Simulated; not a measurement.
# Lattice dynamics of GaSe (R3m)

How does GaSe (R3m) vibrate, and is this structure a minimum?

Method: DFT PBEsol, scalar-relativistic, plane waves, PAW.

### Step 1. Starting point

The structure is trigonal, space group R3m (No. 160). Conventional cell: a = 3.774 Å, b = 3.774 Å, c = 26.114 Å, α = 90.00°, β = 90.00°, γ = 120.00°. Nearest to Ga lie 1 Ga at 2.44 Å and 3 Se at 2.47 Å. Nearest to Se lie 3 Ga at 2.47 Å. Nearest to Se lie 3 Ga at 2.47 Å. Farther neighbours and most contacts between anions are not listed.

Coordinates:

```cif
data_structure
_symmetry_space_group_name_H-M 'R3m:H'
_symmetry_Int_Tables_number 160
_cell_length_a 3.7742
_cell_length_b 3.7742
_cell_length_c 26.1141
_cell_angle_alpha 90.000
_cell_angle_beta 90.000
_cell_angle_gamma 120.000
_cell_volume 322.14
loop_
_atom_site_label
_atom_site_type_symbol
_atom_site_symmetry_multiplicity
_atom_site_Wyckoff_symbol
_atom_site_fract_x
_atom_site_fract_y
_atom_site_fract_z
_atom_site_occupancy
Ga1 Ga 3 a 0.00000 0.00000 0.04681 1
Ga2 Ga 3 a 0.66667 0.33333 0.28687 1
Se1 Se 3 a 0.66667 0.33333 0.09101 1
Se2 Se 3 a 0.33333 0.66667 0.24264 1
```

### Step 2. Bringing the structure to rest

The cell and atoms are relaxed, since residual forces and stress would shift the frequencies.

The input, input.yaml:

```yaml
crystal:
  lattice:
    - [1.8870902652, 1.0895120726, 8.7046986292]
    - [-1.8870902652, 1.0895120726, 8.7046986292]
    - [0.0, -2.1790241452, 8.7046986292]
  atoms:
    - { symbol: Ga, position: [0.95318656, 0.95318656, 0.95318656] }
    - { symbol: Ga, position: [0.04646048, 0.04646048, 0.04646048] }
    - { symbol: Se, position: [0.24232763, 0.24232763, 0.24232763] }
    - { symbol: Se, position: [0.42402533, 0.42402533, 0.42402533] }
kpoints:
  mp_grid: { grid: [9, 9, 9] }
hamiltonian:
  xc: pbesol
scf:
  occupations: { method: gaussian, width: 0.02 }
output:
  forces: true
  stress: true
  eigenvalues: true
relax:
  adjacent_minimum: "off"
  f_tol: 0.005
  max_steps: 80
  cell: { stress_tol: 0.05 }
```

Started as:

```sh
$ dft run input.yaml --threads 4 --pin off --max-ram 14336MiB --backend cpu --events-out ev --progress --plain --runs-dir out
```

Numbers of over 12 decimals in the logs are rounded to 6 here.

The log of the run:

```text
basis.fft_grid_basis auto: the FFT boxes are laid along the combinations [[1, 0, -1], [0, 1, -1], [0, 0, 1]] of the cell's own vectors, 3.774, 3.774 and 8.973 Å long. The dense box has 27×27×60 points. Along the cell's own vectors, as sized, it would have 60×60×60, 4.94 times as many. Of the 6 symmetry operations that the crystal satisfies within crystal.symmetry.tolerance (time reversal apart; of a slab, those that  [...]
Engine: dft, aarch64-unknown-linux-gnu
Pseudopotentials: kind: paw
Pseudopotential: Ga, paw, valence charge 13, recommended cutoff 420 eV (normal), Ga.paw
Pseudopotential: Se, paw, valence charge 16, recommended cutoff 420 eV (normal), Se.paw
Functional definition: PBEsol
  exchange = pbesol_x
  correlation = pbesol_c
Crystal: 4 atoms, lattice volume = 107.382 Å³
Basis set: ecut = 420 eV, 2111 PW (Γ), FFT grids on a1−a3, a2−a3, a3, exchange–correlation on 54×54×120 points (8 copies of the dense FFT grid, shifted against one another)
Bands: 35, of which v1, the nominal top of the filled ones, is band 29 counted from 1 (28 counted from 0)
Symmetry: 6 space group operations
Space group: R3m (ITA 160), of the structure as read, at distance tolerance 4.8e-5 Å
k-points: 85 of 729 (time reversal used)
Non-local potential: Ga, projectors of the file, l = 0: 2, l = 1: 2, l = 2: 3, l = 3: 1
Non-local potential: Se, projectors of the file, l = 0: 2, l = 1: 2, l = 2: 3, l = 3: 1
PAW form: soft (Blöchl's): semilocal exchange-correlation on the pseudo side does not see the compensation charge
PAW frozen core: Ga, regenerated for the run's functional, and the local potential with it (the file was generated under x = pbe(κ = 0.804, μ = 0.219515), c = pbe(β = 0.066725))
PAW frozen core: Se, regenerated for the run's functional, and the local potential with it (the file was generated under x = pbe(κ = 0.804, μ = 0.219515), c = pbe(β = 0.066725))
PAW one-centre angular grid: Ga, 590 points (default); XC on 64 Gauss nodes
PAW one-centre angular grid: Se, 590 points (default); XC on 64 Gauss nodes
Initial density: superposition of atomic densities (neutral atoms: chi_scale 0, normalization atom), corrected by the library's trained network
Initial wavefunctions: pseudopotential atomic-orbital guess
Functional: x = pbesol(κ = 0.804, μ = 0.123457), c = pbesol(β = 0.046)
SCF iter   1: F=—  HF=-18337.033624 eV  |F-HF|=—  |Δ(HF+E_count)|=         —  Δρ=2.99e-3  dr2=1.28e-2  ethr=1.77e-3  ⟨swp⟩=6.2  Hψ=11456  notcnv=0
preconditioner: auto → Resta (q_TF=auto, 2.462 Å⁻¹)  ε∞=3.3  [insulator: Δε(μ)=1.294 eV  Ē_g=14.501 eV  σ=0.020 eV  W_gap=1.00  n_scr=30 (ndim 8)  ℏωp=22.1 eV  f_vac=0.184  D(μ)=0.00/eV (n_scr^D=0)  ε∞_Penn≈3.3]
SCF iter   2: F=—  HF=-18337.029614 eV  |F-HF|=—  |Δ(HF+E_count)|=   4.01e-3  Δρ=1.29e-3  dr2=1.77e-3  ethr=2.21e-5  ⟨swp⟩=3.0  Hψ=6415  notcnv=0  defer=96
SCF iter   3: F=—  HF=-18337.029577 eV  |F-HF|=—  |Δ(HF+E_count)|=   3.76e-5  Δρ=5.34e-4  dr2=3.46e-4  ethr=3.06e-6  ⟨swp⟩=1.9  Hψ=3021  notcnv=0  defer=96
SCF iter   4: F=—  HF=-18337.029638 eV  |F-HF|=—  |Δ(HF+E_count)|=   6.14e-5  Δρ=1.04e-4  dr2=1.16e-5  ethr=5.96e-7  ⟨swp⟩=2.0  Hψ=3644  notcnv=0  defer=96
SCF iter   5: F=—  HF=-18337.029659 eV  |F-HF|=—  |Δ(HF+E_count)|=   2.05e-5  Δρ=4.90e-5  dr2=2.82e-6  ethr=2.01e-8  ⟨swp⟩=2.0  Hψ=5344  notcnv=0  defer=96
SCF iter   6: F=—  HF=-18337.029656 eV  |F-HF|=—  |Δ(HF+E_count)|=   2.26e-6  Δρ=1.55e-5  dr2=2.34e-7  ethr=4.86e-9  ⟨swp⟩=2.0  Hψ=5344  notcnv=0  defer=96
SCF iter   7: F=-18337.029657 eV  HF=-18337.029657 eV  |F-HF|=4.30e-8  |Δ(HF+E_count)|=   2.30e-7  Δρ=4.96e-6  dr2=3.17e-8  ethr=1.72e-10  ⟨swp⟩=8.1  Hψ=12881  notcnv=0
SCF 1 converged in 7 iterations: F = -18337.029657 eV  dr2 = 3.17e-8
  greatest PAW one-centre occupation: 1.000 electrons in one spin orbital (limit 2), on the Se atom at site 2 (counted from 0), in its partial waves of l = 2
relax step   1: F+E_penalty+E_count = -18337.02965668 eV  Δ(F+E_penalty+E_count) = +0.000e0 eV  max|allowed force component| = 5.247e-2 eV/Å  Δτ_max = 0.0000 Å  P = -0.552 GPa  Ω = 107.382 Å³  (7 SCF iters, dr2 threshold 1.00e-7 eV, accepted)
Crystal: 4 atoms, lattice volume = 104.119 Å³
Basis set: ecut = 420 eV, 2057 PW (Γ), FFT grids on a1−a3, a2−a3, a3, exchange–correlation on 54×54×120 points (8 copies of the dense FFT grid, shifted against one another)
Initial density: handed on by an earlier stage of this run
Initial wavefunctions: those handed on with the density
iter 1 solved again at ethr=9.54e-5 eV; its pass at ethr=3.10e-3 eV (dr2=5.53e-2 eV) is discarded
SCF iter   1: F=—  HF=-18337.048343 eV  |F-HF|=—  |Δ(HF+E_count)|=         —  Δρ=4.53e-3  dr2=5.55e-2  ethr=9.54e-5  ⟨swp⟩=1.1  Hψ=14205  notcnv=0
preconditioner: auto → Resta (q_TF=auto, 2.475 Å⁻¹)  ε∞=3.4  [insulator: Δε(μ)=1.499 eV  Ē_g=14.612 eV  σ=0.020 eV  W_gap=1.00  n_scr=30 (ndim 8)  ℏωp=22.4 eV  f_vac=0.157  D(μ)=0.00/eV (n_scr^D=0)  ε∞_Penn≈3.4]
SCF iter   2: F=—  HF=-18337.036075 eV  |F-HF|=—  |Δ(HF+E_count)|=   1.23e-2  Δρ=1.89e-3  dr2=3.50e-3  ethr=9.54e-5  ⟨swp⟩=2.9  Hψ=4047  notcnv=0
SCF iter   3: F=—  HF=-18337.035072 eV  |F-HF|=—  |Δ(HF+E_count)|=   1.00e-3  Δρ=8.03e-4  dr2=7.26e-4  ethr=6.04e-6  ⟨swp⟩=2.6  Hψ=5571  notcnv=0
SCF iter   4: F=—  HF=-18337.035007 eV  |F-HF|=—  |Δ(HF+E_count)|=   6.51e-5  Δρ=2.85e-4  dr2=1.09e-4  ethr=1.25e-6  ⟨swp⟩=2.0  Hψ=5334  notcnv=0
SCF iter   5: F=—  HF=-18337.035015 eV  |F-HF|=—  |Δ(HF+E_count)|=   8.36e-6  Δρ=1.19e-4  dr2=2.29e-5  ethr=1.88e-7  ⟨swp⟩=2.0  Hψ=4590  notcnv=0
SCF iter   6: F=—  HF=-18337.035023 eV  |F-HF|=—  |Δ(HF+E_count)|=   7.84e-6  Δρ=3.75e-5  dr2=2.56e-6  ethr=3.94e-8  ⟨swp⟩=2.0  Hψ=4582  notcnv=0
SCF iter   7: F=—  HF=-18337.035026 eV  |F-HF|=—  |Δ(HF+E_count)|=   2.30e-6  Δρ=1.95e-5  dr2=5.63e-7  ethr=6.90e-10  ⟨swp⟩=6.5  Hψ=13588  notcnv=0
SCF iter   8: F=-18337.035027 eV  HF=-18337.035027 eV  |F-HF|=6.51e-8  |Δ(HF+E_count)|=   1.38e-6  Δρ=3.17e-6  dr2=1.46e-8  ethr=6.90e-10  ⟨swp⟩=5.5  Hψ=12485  notcnv=0
SCF 2 converged in 8 iterations: F = -18337.035027 eV  dr2 = 1.46e-8
relax step   2: F+E_penalty+E_count = -18337.03502707 eV  Δ(F+E_penalty+E_count) = -5.370e-3 eV  max|allowed force component| = 1.037e-1 eV/Å  Δτ_max = 0.0570 Å  P = -0.176 GPa  Ω = 104.119 Å³  energy of the carried Pulay correction = +5.142e-4 eV  (8 SCF iters, dr2 threshold 4.00e-7 eV, accepted)
Crystal: 4 atoms, lattice volume = 104.065 Å³
iter 1 solved again at ethr=1.14e-6 eV; its pass at ethr=3.10e-3 eV (dr2=6.61e-4 eV) is discarded
SCF iter   1: F=—  HF=-18337.038336 eV  |F-HF|=—  |Δ(HF+E_count)|=         —  Δρ=9.38e-4  dr2=6.69e-4  ethr=1.14e-6  ⟨swp⟩=2.0  Hψ=13781  notcnv=0
preconditioner: auto → Resta (q_TF=auto, 2.475 Å⁻¹)  ε∞=3.4  [insulator: Δε(μ)=1.449 eV  Ē_g=14.573 eV  σ=0.020 eV  W_gap=1.00  n_scr=30 (ndim 8)  ℏωp=22.4 eV  f_vac=0.159  D(μ)=0.00/eV (n_scr^D=0)  ε∞_Penn≈3.4]
SCF iter   2: F=—  HF=-18337.038184 eV  |F-HF|=—  |Δ(HF+E_count)|=   1.53e-4  Δρ=4.56e-4  dr2=1.15e-4  ethr=1.14e-6  ⟨swp⟩=2.0  Hψ=3348  notcnv=0
SCF iter   3: F=—  HF=-18337.038160 eV  |F-HF|=—  |Δ(HF+E_count)|=   2.35e-5  Δρ=1.15e-4  dr2=1.60e-5  ethr=1.98e-7  ⟨swp⟩=2.0  Hψ=3524  notcnv=0
SCF iter   4: F=—  HF=-18337.038157 eV  |F-HF|=—  |Δ(HF+E_count)|=   3.34e-6  Δρ=2.72e-5  dr2=1.23e-6  ethr=2.75e-8  ⟨swp⟩=2.0  Hψ=5440  notcnv=0
SCF iter   5: F=-18337.038156 eV  HF=-18337.038156 eV  |F-HF|=1.31e-7  |Δ(HF+E_count)|=   4.76e-7  Δρ=1.55e-5  dr2=2.58e-7  ethr=6.90e-10  ⟨swp⟩=5.5  Hψ=12664  notcnv=0
SCF 3 converged in 5 iterations: F = -18337.038156 eV  dr2 = 2.58e-7
relax step   3: F+E_penalty+E_count = -18337.03815625 eV  Δ(F+E_penalty+E_count) = -3.129e-3 eV  max|allowed force component| = 8.436e-3 eV/Å  Δτ_max = 0.0067 Å  P = -0.065 GPa  Ω = 104.065 Å³  energy of the carried Pulay correction = +5.228e-4 eV  (5 SCF iters, dr2 threshold 4.00e-7 eV, accepted)
[...]
relax step   4: F+E_penalty+E_count = -18337.04075467 eV  Δ(F+E_penalty+E_count) = -2.598e-3 eV  max|allowed force component| = 3.785e-2 eV/Å  Δτ_max = 0.0269 Å  P = +0.019 GPa  Ω = 102.811 Å³  energy of the carried Pulay correction = +7.248e-4 eV  (7 SCF iters, dr2 threshold 2.18e-7 eV, accepted)
[...]
relax step   5: F+E_penalty+E_count = -18337.04318861 eV  Δ(F+E_penalty+E_count) = -2.434e-3 eV  max|allowed force component| = 8.949e-2 eV/Å  Δτ_max = 0.1112 Å  P = +0.372 GPa  Ω = 98.043 Å³  energy of the carried Pulay correction = +1.515e-3 eV  (8 SCF iters, dr2 threshold 8.96e-8 eV, accepted)
[...]
relax step   6: F+E_penalty+E_count = -18337.04441743 eV  Δ(F+E_penalty+E_count) = -1.229e-3 eV  max|allowed force component| = 3.584e-2 eV/Å  Δτ_max = 0.0485 Å  P = -0.035 GPa  Ω = 100.477 Å³  energy of the carried Pulay correction = +1.107e-3 eV  (7 SCF iters, dr2 threshold 4.00e-7 eV, accepted)
[...]
relax step   7: F+E_penalty+E_count = -18337.04505888 eV  Δ(F+E_penalty+E_count) = -6.415e-4 eV  max|allowed force component| = 3.197e-3 eV/Å  Δτ_max = 0.0206 Å  P = -0.004 GPa  Ω = 99.642 Å³  energy of the carried Pulay correction = +1.246e-3 eV  (7 SCF iters, dr2 threshold 8.03e-8 eV, accepted)
[...]
relax step   8: F+E_penalty+E_count = -18337.04515082 eV  Δ(F+E_penalty+E_count) = -9.194e-5 eV  max|allowed force component| = 1.087e-3 eV/Å  Δτ_max = 0.0089 Å  P = +0.004 GPa  Ω = 99.309 Å³  energy of the carried Pulay correction = +1.302e-3 eV  (9 SCF iters, accepted)
Initial wavefunctions: pseudopotential atomic-orbital guess (no wavefunctions were taken with the density)
iter 1 solved again at ethr=2.12e-7 eV; its pass at ethr=3.10e-3 eV (dr2=1.23e-4 eV) is discarded
SCF iter   1: F=—  HF=-18337.043948 eV  |F-HF|=—  |Δ(HF+E_count)|=         —  Δρ=8.04e-5  dr2=1.75e-6  ethr=2.12e-7  ⟨swp⟩=3.0  Hψ=18685  notcnv=0
preconditioner: auto → Resta (q_TF=auto, 2.494 Å⁻¹)  ε∞=3.5  [insulator: Δε(μ)=1.146 eV  Ē_g=14.590 eV  σ=0.020 eV  W_gap=1.00  n_scr=30 (ndim 8)  ℏωp=23.0 eV  f_vac=0.111  D(μ)=0.00/eV (n_scr^D=0)  ε∞_Penn≈3.5]
SCF iter   2: F=—  HF=-18337.043944 eV  |F-HF|=—  |Δ(HF+E_count)|=   4.04e-6  Δρ=6.92e-5  dr2=1.97e-6  ethr=3.01e-9  ⟨swp⟩=2.0  Hψ=5355  notcnv=0
SCF iter   3: F=—  HF=-18337.043944 eV  |F-HF|=—  |Δ(HF+E_count)|=   2.37e-7  Δρ=1.32e-5  dr2=6.86e-8  ethr=3.01e-9  ⟨swp⟩=2.0  Hψ=4441  notcnv=0
SCF iter   4: F=—  HF=-18337.043944 eV  |F-HF|=—  |Δ(HF+E_count)|=   1.63e-7  Δρ=2.81e-6  dr2=8.42e-9  ethr=1.18e-10  ⟨swp⟩=2.0  Hψ=4590  notcnv=0
SCF iter   5: F=—  HF=-18337.043944 eV  |F-HF|=—  |Δ(HF+E_count)|=  9.50e-10  Δρ=1.21e-6  dr2=5.79e-10  ethr=1.45e-11  ⟨swp⟩=2.0  Hψ=5440  notcnv=0
SCF iter   6: F=-18337.043944 eV  HF=-18337.043944 eV  |F-HF|=3.64e-12  |Δ(HF+E_count)|=   2.61e-9  Δρ=2.78e-7  dr2=3.56e-11  ethr=1.00e-12  ⟨swp⟩=3.4  Hψ=12958  notcnv=0
SCF 9 converged in 6 iterations: F = -18337.043944 eV  dr2 = 3.56e-11
relax step   9: F+E_penalty+E_count = -18337.04394429 eV  Δ(F+E_penalty+E_count) = +1.207e-3 eV  max|allowed force component| = 9.224e-4 eV/Å  Δτ_max = 0.0000 Å  P = +0.002 GPa  Ω = 99.309 Å³  stress off target by 6.66e-3 GPa  SCF on the basis re-selected at this cell (its energy is not comparable with the rows above)  (6 SCF iters)
basis re-selected at this cell: Δ(F+E_penalty+E_count) = +1.207e-3 eV, ΔP = -0.002 GPa vs the last step (what re-selecting the basis moved, of the pressure what is left beyond the Pulay correction that the steps carried, after the strain that the cell walked since its last selection, with what the two solves' SCF thresholds leave and, on support functions, any second-order correction that the steps lacked; it is no m [...]
SCF converged after 6 iterations
Free energy (F): -18337.043944 eV
Harris-Foulkes:  -18337.043944 eV  (|F-HF|=3.64e-12)
Internal energy: -18337.043944 eV  (E = F + TS)
E sigma→0 (E₀):  -18337.043944 eV
Fermi energy:    7.461915 eV
--- Per-component energies (eV) ---
  E_band       = -949.774319
  E_kinetic    = 468.253444
  E_local      = -9608.285876  (includes V_loc(G=0)·N_el)
  E_nonlocal   = -333.874658
  E_hartree    = 4610.927907
  E_xc         = -343.446248
  E_vxc        = -311.973785  (∫ρ·V_xc dr)
  E_paw        = -7633.983837  (= ΣΔE_a)
  E_vpaw       = -385.748017  (= ΣTr[D̂ρ^β])
  E_aug_tail   = -0.001395  (compensation charges beyond the density's cutoff)
  E_ewald      = -5500.376138
  E_core_change = 3.742857  (= ΣΔE_core)
  E_smearing   = -0.000000  (= −TS)
  E_closure    = -0.000000  (closes the sum)
  Σ components = -18337.043944   (vs F -18337.043944, Δ=0.00e0)
--- Forces (eV/Å), atoms counted from 1 ---
  atom   1  Ga    -0.00000000    -0.00000000    -0.00018762
  atom   2  Ga     0.00000000    -0.00000000    -0.00002087
  atom   3  Se     0.00000000     0.00000000     0.00092240
  atom   4  Se     0.00000000     0.00000000    -0.00071388
  max |Σ_I F_I| component: 3.66e-8 eV/Å
--- Stress (GPa, compression-positive) ---
        0.005804       0.000000       0.000000
        0.000000       0.005804      -0.000000
        0.000000      -0.000000      -0.006656
  P = ⅓ Tr σ = 0.0017 GPa (0.017 kbar)
--- Band table (eV; the first three rows and the last of 85) ---
  k-point 0: bands = [... 25 lower, 5.7456, 5.7456, 5.7983, 5.7983, 8.8630, 9.2651, 11.0762, 11.0762, ... 2 higher]
  k-point 1: bands = [... 25 lower, 5.1517, 5.5324, 5.6117, 5.8334, 9.4262, 9.8532, 10.6557, 11.3068, ... 2 higher]
  k-point 2: bands = [... 25 lower, 4.5811, 5.0847, 5.1910, 5.9109, 9.0793, 9.5589, 11.3560, 11.6804, ... 2 higher]
  k-point 84: bands = [... 25 lower, 4.8689, 5.4586, 5.6926, 6.8596, 8.8642, 9.8394, 10.7618, 11.2508, ... 2 higher]
--- Relaxed structure (8 steps of the walk, 8 accepted, 1 SCFs on fresh bases) ---
  F+E_penalty+E_count = -18337.04394429 eV   max|allowed force component| = 9.224e-4 eV/Å   (the final SCF, on the basis selected at the relaxed cell)
  cell:  # Å, volume = 99.3094 Å³
    - [1.873572, 1.081707, 8.166932]
    - [-1.873572, 1.081707, 8.166932]
    - [0, -2.163415, 8.166932]
  atoms:
    - { symbol: Ga, position: [0.950192, 0.950192, 0.950192] }
    - { symbol: Ga, position: [0.049463, 0.049463, 0.049463] }
    - { symbol: Se, position: [0.235712, 0.235712, 0.235712] }
    - { symbol: Se, position: [0.430633, 0.430633, 0.430633] }
```

Wall time 77 s (4 threads of Arm Neoverse V1, shared host); peak memory 0.59 GiB.

Step by step:

```
step  energy less that of the first step (eV)  largest force component (eV/Å)  pressure (GPa)  volume (Å³)
   1                                   0.0000                          0.0525           -0.55       107.38
   2                                  -0.0054                          0.1037           -0.18       104.12
   3                                  -0.0085                          0.0084           -0.06       104.06
   4                                  -0.0111                          0.0379            0.02       102.81
   5                                  -0.0135                          0.0895            0.37        98.04
   6                                  -0.0148                          0.0358           -0.03       100.48
   7                                  -0.0154                          0.0032            0.00        99.64
   8                                  -0.0155                          0.0011            0.00        99.31
  9*                                  -0.0143                          0.0009            0.00        99.31
```

Relaxation steps marked * repeat the geometry before them on a plane-wave basis chosen anew for their cell, so energy and pressure can jump there.

The run keeps the 6 symmetry operations that it works with, so distortions that break them were not tested.

```
conventional cell, symmetrised  before   after  change
                         a (Å)   3.774   3.747  -0.7 %
                         b (Å)   3.774   3.747  -0.7 %
                         c (Å)  26.114  24.501  -6.2 %
              volume (Å³/atom)   26.85   24.83  -7.5 %
```

The atoms that moved most (Å, as changes of fractional coordinates times the final cell):

```
atom     dx     dy      dz  length
 Se3  0.000  0.000  -0.162   0.162
 Se4  0.000  0.000   0.162   0.162
 Ga2  0.000  0.000   0.074   0.074
 Ga1  0.000  0.000  -0.073   0.073
```

The relaxed structure:

```cif
data_structure
_symmetry_space_group_name_H-M 'P 1'
_symmetry_Int_Tables_number 1
_cell_length_a 8.4486
_cell_length_b 8.4486
_cell_length_c 8.4486
_cell_angle_alpha 25.625
_cell_angle_beta 25.625
_cell_angle_gamma 25.625
_cell_volume 99.31
loop_
_atom_site_label
_atom_site_type_symbol
_atom_site_fract_x
_atom_site_fract_y
_atom_site_fract_z
_atom_site_occupancy
Ga1 Ga 0.95019 0.95019 0.95019 1
Ga2 Ga 0.04946 0.04946 0.04946 1
Se3 Se 0.23571 0.23571 0.23571 1
Se4 Se 0.43063 0.43063 0.43063 1
```

This step gave:

| Property | Result |
| --- | --- |
| pressure | 0.001651 GPa |
| gap on the k-mesh | 1.146 eV |
| volume per atom | 24.83 Å³ |
| direct gap on mesh | 1.146 eV |

In this step the volume went from 26.85 to 24.83 Å³/atom.

(Continued in part 2 of 2.)

[Logs are printed without paths, hosts, clocks, repeated set-up lines and the standing remarks that a program may print on its own settings, such as how far it seeks lower states.]

[Hosts, paths, dates, database ids (printed as entryN), source tags and the programs' standing remarks are cut or masked in the printed files.]
